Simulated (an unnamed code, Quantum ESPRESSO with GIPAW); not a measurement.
# Shieldings and field gradients in ZnF2, part 2 of 2

The task is to compute the NMR parameters of ZnF2 site by site.

Quantum ESPRESSO with GIPAW; PBEsol.

So far. Step 3 (Shieldings): In this run the largest span is that of F (site symmetry 1), with principal values 309.8, 338.7 and 355.6 ppm.

## Step 4: Electric field gradients

Level of this step: DFT, PBEsol, plane-wave PAW, default files, scalar-relativistic, field gradients (unnamed code).

67Zn has a quadrupole moment, which couples to the field gradient and broadens the lines. The gradient is a property of the ground-state density and needs no response; it is taken from a second code that counts the whole PAW charge. C_Q = eQV_zz/h, with Q = 0.122 barn for 67Zn.

This step: DFT, PBEsol, plane-wave PAW, default files (PAW set soft_2), scalar-relativistic, field gradients (unnamed code), on the same atoms.

The input, input.yaml:

```yaml
crystal:
  lattice:
    - [4.68134707, 0.0, 0.0]
    - [0.0, 5.65624053, 0.0]
    - [0.0, 0.0, 5.14288616]
  atoms:
    - { symbol: Zn, position: [0.0, 0.16262799, 0.75] }
    - { symbol: Zn, position: [0.5, 0.33737201, 0.25] }
    - { symbol: Zn, position: [0.0, 0.83737201, 0.25] }
    - { symbol: Zn, position: [0.5, 0.66262799, 0.75] }
    - { symbol: F, position: [0.26851925, 0.38852962, 0.91941332] }
    - { symbol: F, position: [0.76851925, 0.11147038, 0.08058668] }
    - { symbol: F, position: [0.23148075, 0.11147038, 0.41941332] }
    - { symbol: F, position: [0.73148075, 0.38852962, 0.58058668] }
    - { symbol: F, position: [0.26851925, 0.61147038, 0.41941332] }
    - { symbol: F, position: [0.76851925, 0.88852962, 0.58058668] }
    - { symbol: F, position: [0.23148075, 0.88852962, 0.91941332] }
    - { symbol: F, position: [0.73148075, 0.61147038, 0.08058668] }
kpoints:
  mp_grid: { grid: [5, 4, 5] }
scf:
  occupations: { method: fixed }
hamiltonian:
  xc: pbesol
  pseudopotentials: { kind: paw, frozen_core: stored }
output:
  forces: false
  stress: false
  efg: { quadrupole_moments_barn: { Zn: 0.122 } }
  write_density: true
  write_potential: true
  elf: true
  volumetric_format: npy
```

The run is started by

```sh
> dft run input.yaml --threads 4 --pin off --max-ram 8192MiB --backend cpu --events-out ev --progress --plain --runs-dir out
```

Log:

```text
[... set-up, SCF cycles and energies left out ...]
--- PAW observables at the nuclei: V_zz in 10²¹ V/m², potentials from the cell's mean, atoms counted from 1 ---
  atom   1  Zn V_zz =    -0.970880   η = 0.1344   by run symmetry: allowed   C_q = -2.8640 MHz
  atom   2  Zn V_zz =    -0.970880   η = 0.1344   by run symmetry: allowed   C_q = -2.8640 MHz
  atom   3  Zn V_zz =    -0.970880   η = 0.1344   by run symmetry: allowed   C_q = -2.8640 MHz
  atom   4  Zn V_zz =    -0.970880   η = 0.1344   by run symmetry: allowed   C_q = -2.8640 MHz
  atom   5  F  V_zz =    -9.030091   η = 0.6024   by run symmetry: allowed
  atom   6  F  V_zz =    -9.030091   η = 0.6024   by run symmetry: allowed
  atom   7  F  V_zz =    -9.030091   η = 0.6024   by run symmetry: allowed
  atom   8  F  V_zz =    -9.030091   η = 0.6024   by run symmetry: allowed
  atom   9  F  V_zz =    -9.030091   η = 0.6024   by run symmetry: allowed
  atom  10  F  V_zz =    -9.030091   η = 0.6024   by run symmetry: allowed
  atom  11  F  V_zz =    -9.030091   η = 0.6024   by run symmetry: allowed
  atom  12  F  V_zz =    -9.030091   η = 0.6024   by run symmetry: allowed
--- Band table (eV; the first three rows and the last of 27) ---
  k-point 0: bands = ["-17.9221", "-17.3087", "-17.2741", "-17.1553", "-17.1208", "-17.0859", "-17.0669", "-17.0137", "-2.0703", "-1.5556", "-1.3905", "-1.2700", "-1.1539", "-1.0441", "-0.8764", "-0.8046", "-0.7427", "-0.3322", "-0.1525", "-0.0103", "0.0272", "0.0273", "0.1085", "0.1948", "0.3526", "0.6803", "0.7236", "0.7710", "0.7898", "0.8029", "0.8509", "0.8564", "1.1665", "1.1759", "1.3174", "1.4983", "1.6885",  [...]
  k-point 1: bands = ["-17.8701", "-17.3593", "-17.2896", "-17.1419", "-17.1338", "-17.0727", "-17.0666", "-17.0198", "-2.0478", "-1.6070", "-1.4066", "-1.3148", "-1.1298", "-0.9635", "-0.8184", "-0.7019", "-0.6779", "-0.5509", "-0.2050", "0.0425", "0.0927", "0.1294", "0.2066", "0.3427", "0.3587", "0.5838", "0.6210", "0.6777", "0.8021", "0.8226", "0.8537", "0.9928", "1.0698", "1.1058", "1.3912", "1.4733", "1.4944", "1.6908", "1.9463", "2.0199", "2.1584", "2.1731", "2.2964", "2.5215", "2.6441", "2.6469", "2.6622", "3.2485", "3.3477", "3.3944", "3.6631", "3.6952", "7.7732", "11.7703", "12.2341", "13.1293", "13.8648", "13.9631", "14.5935", "15.4163", "16.9272", "17.0253", "17.3332", "17.4428"]
  k-point 2: bands = ["-17.7285", "-17.5382", "-17.2396", "-17.1788", "-17.1095", "-17.0784", "-17.0550", "-17.0357", "-1.9988", "-1.8810", "-1.3453", "-1.2536", "-0.8373", "-0.8271", "-0.7557", "-0.6779", "-0.5458", "-0.5368", "-0.3542", "0.0008", "0.0491", "0.0617", "0.1501", "0.2047", "0.4878", "0.6684", "0.6968", "0.7278", "0.7860", "0.8569", "0.9055", "0.9314", "0.9583", "1.0261", "1.3061", "1.3398", "1.4457", "1.4810", "1.9074", "2.0790", "2.1690", "2.1791", "2.2207", "2.4787", "2.5781", "2.6269", "2.7865", "2.9541", "3.5954", "3.6054", "3.6540", "3.6669", "8.9631", "10.3819", "12.4886", "12.9219", "13.8306", "14.4481", "14.9154", "15.5272", "16.2530", "16.3265", "16.9073", "17.0536"]
  k-point 26: bands = ["-17.4163", "-17.4111", "-17.2962", "-17.2916", "-17.1720", "-17.1659", "-17.1233", "-17.1189", "-1.7060", "-1.6799", "-1.5833", "-1.5824", "-0.8979", "-0.8430", "-0.8103", "-0.8036", "-0.3816", "-0.3318", "-0.1289", "-0.1093", "0.0111", "0.1692", "0.3724", "0.4285", "0.4728", "0.5177", "0.5524", "0.5672", "0.8319", "0.8811", "0.8984", "0.9896", "1.0686", "1.2006", "1.2279", "1.3443", "1.5567", [...]

[the lines on potentials at the nuclei are left out]
```

The job ended after 3.2 s (4 threads of Arm Neoverse V2, shared host; peak memory 0.57 GiB).

Among nuclei of half-integer spin the second-order effect is largest for 67Zn on Zn (spin 5/2, C_Q -2.86 MHz): at 9.4 T it moves the centre of gravity of the MAS line by -79 ppm from δ_iso, and by a quarter of that at twice the field, by δ_Q = −(3/40)(C_Q/ν0)²(1 + η²/3)[I(I+1) − 3/4]/[I²(2I−1)²] × 10⁶ ppm with ν0 = 25.1 MHz.

## Step 5: From shieldings to shifts

A shielding is counted from the bare nucleus and a shift from a reference compound, with the opposite sign. A fitted line does better than one reference, as its slope takes up part of the functional's error.

Shifts follow from reference lines fitted to measured solids with this functional and these files. 19F: δ = (90.2 − σ) / 1.263, zero at CFCl3, fitted to 13 measured values, from BaF2, BaLiF3, CdF2, InF3, K3YF6, KF, LiF, MgF2 and NaF and others, with a scatter of 7.2 ppm r.m.s. (this compound left out) (CaF2, LaF3 and ScF3 fall off this line, as semilocal functionals put their cations' empty d or f shells too low, and are left out), on σ without the shape term. Kinds of site that fitted badly were split off after the misses were seen, so the scatter is that of the points kept.

Covalently bonded atoms count as neighbours within 1.18 times the sum of their radii. Otherwise a cation's neighbours lie within 1.2 times its shortest bond (1.3 for large cations, each anion's radius taken off where they differ), and an anion's are the cations that count it.

```
site  atom no.  atoms in cell  surroundings     bonds (Å)  δ_iso (ppm)  C_Q (MHz)   η_Q
  Zn         1              4          ZnF6  1.99 to 2.08            -      -2.86  0.13
   F         5              8  bound to Zn3  1.99 to 2.08       -193.6          -     -
```

Simulated spectrum, 19F MAS at 60 kHz, 20 T (801.6 MHz), lines broadened by 2 ppm; rigid lattice, with dipolar and J couplings left out: a single narrow line at -193.6 ppm.

Simulated spectrum: 67Zn fast MAS, 9.4 T (25.1 MHz), central transition to second order, lines broadened by 3 ppm; the axis counts ppm from the isotropic position of Zn, as −Δσ; rigid lattice, with dipolar and J couplings and satellite transitions left out.

offset (ppm), intensity and a bar:
```
     -1.9       0.00 
     -8.5       0.00 
    -15.1       0.01 
    -21.8       0.39 ############
    -27.9       0.62 ###################
    -34.5       0.92 ############################
    -36.0       1.00 ##############################
    -41.1       0.68 ####################
    -47.2       0.54 ################
    -53.8       0.47 ##############
    -60.4       0.44 #############
    -66.5       0.41 ############
    -73.1       0.40 ############
    -79.7       0.40 ############
    -86.3       0.40 ############
    -92.4       0.41 ############
    -99.0       0.43 #############
   -105.7       0.49 ###############
   -111.8       0.60 ##################
   -116.3       0.85 ##########################
   -118.4       0.74 ######################
   -125.0       0.47 ##############
   -131.1       0.14 ####
   -137.7       0.07 ##
   -144.3       0.07 ##
   -150.9       0.06 ##
   -157.0       0.06 ##
   -163.6       0.06 ##
   -170.2       0.06 ##
   -176.3       0.06 ##
   -182.9       0.06 ##
   -189.6       0.05 ##
   -195.7       0.03 #
   -202.3       0.00 
   -208.9       0.00 
   -215.0       0.00
```

Most prominent maxima (ppm: height): -36.0: 1.00, -116.3: 0.85.

## Step 6: Result

Each row names what was changed: another functional shows how far the paramagnetic term hangs on the exchange-correlation form.

Changes of σ_iso (ppm) against the run above (PBEsol, cutoffs 55 and 330 Ry, mesh 5×4×5).

```
run  f-sum miss     Zn     F
LDA       0.019  -23.7  -9.4
```

## Step 7: Summary of results

* 19F shift: -193.6 ppm
* 67Zn shielding without shape term: 1801 ppm
* 67Zn size of C_Q: 2.86 MHz

19F has one site (bound to Zn3), with isotropic shift -193.6 ppm. A finer mesh and a higher cutoff were not carried through on these files. The largest change with the functional is 23.7 ppm in absolute shielding; part of that drops out once each functional has its own reference line. This build of gipaw.x prints that it is not audited and that its numbers are no references by themselves. It also reports spline_ps as false although the input sets it; why was not traced. The field gradients use PAW files made for PBE.

[Banner, clock, file and message-heading lines were taken out of the pw.x and gipaw.x logs.]

[Logs are printed without paths, hosts, clocks, repeated set-up lines and the standing remarks that a program may print on its own settings, such as how far it seeks lower states.]

[Hosts, paths, dates, database ids (printed as entryN), source tags and the programs' standing remarks are cut or masked in the printed files.]

[Where no reference line passes its bar on scatter, no shift is given, so a measured shift of this compound may stand uncompared.]

[This study's Quantum ESPRESSO runs used a patched development version (8.0dev).]
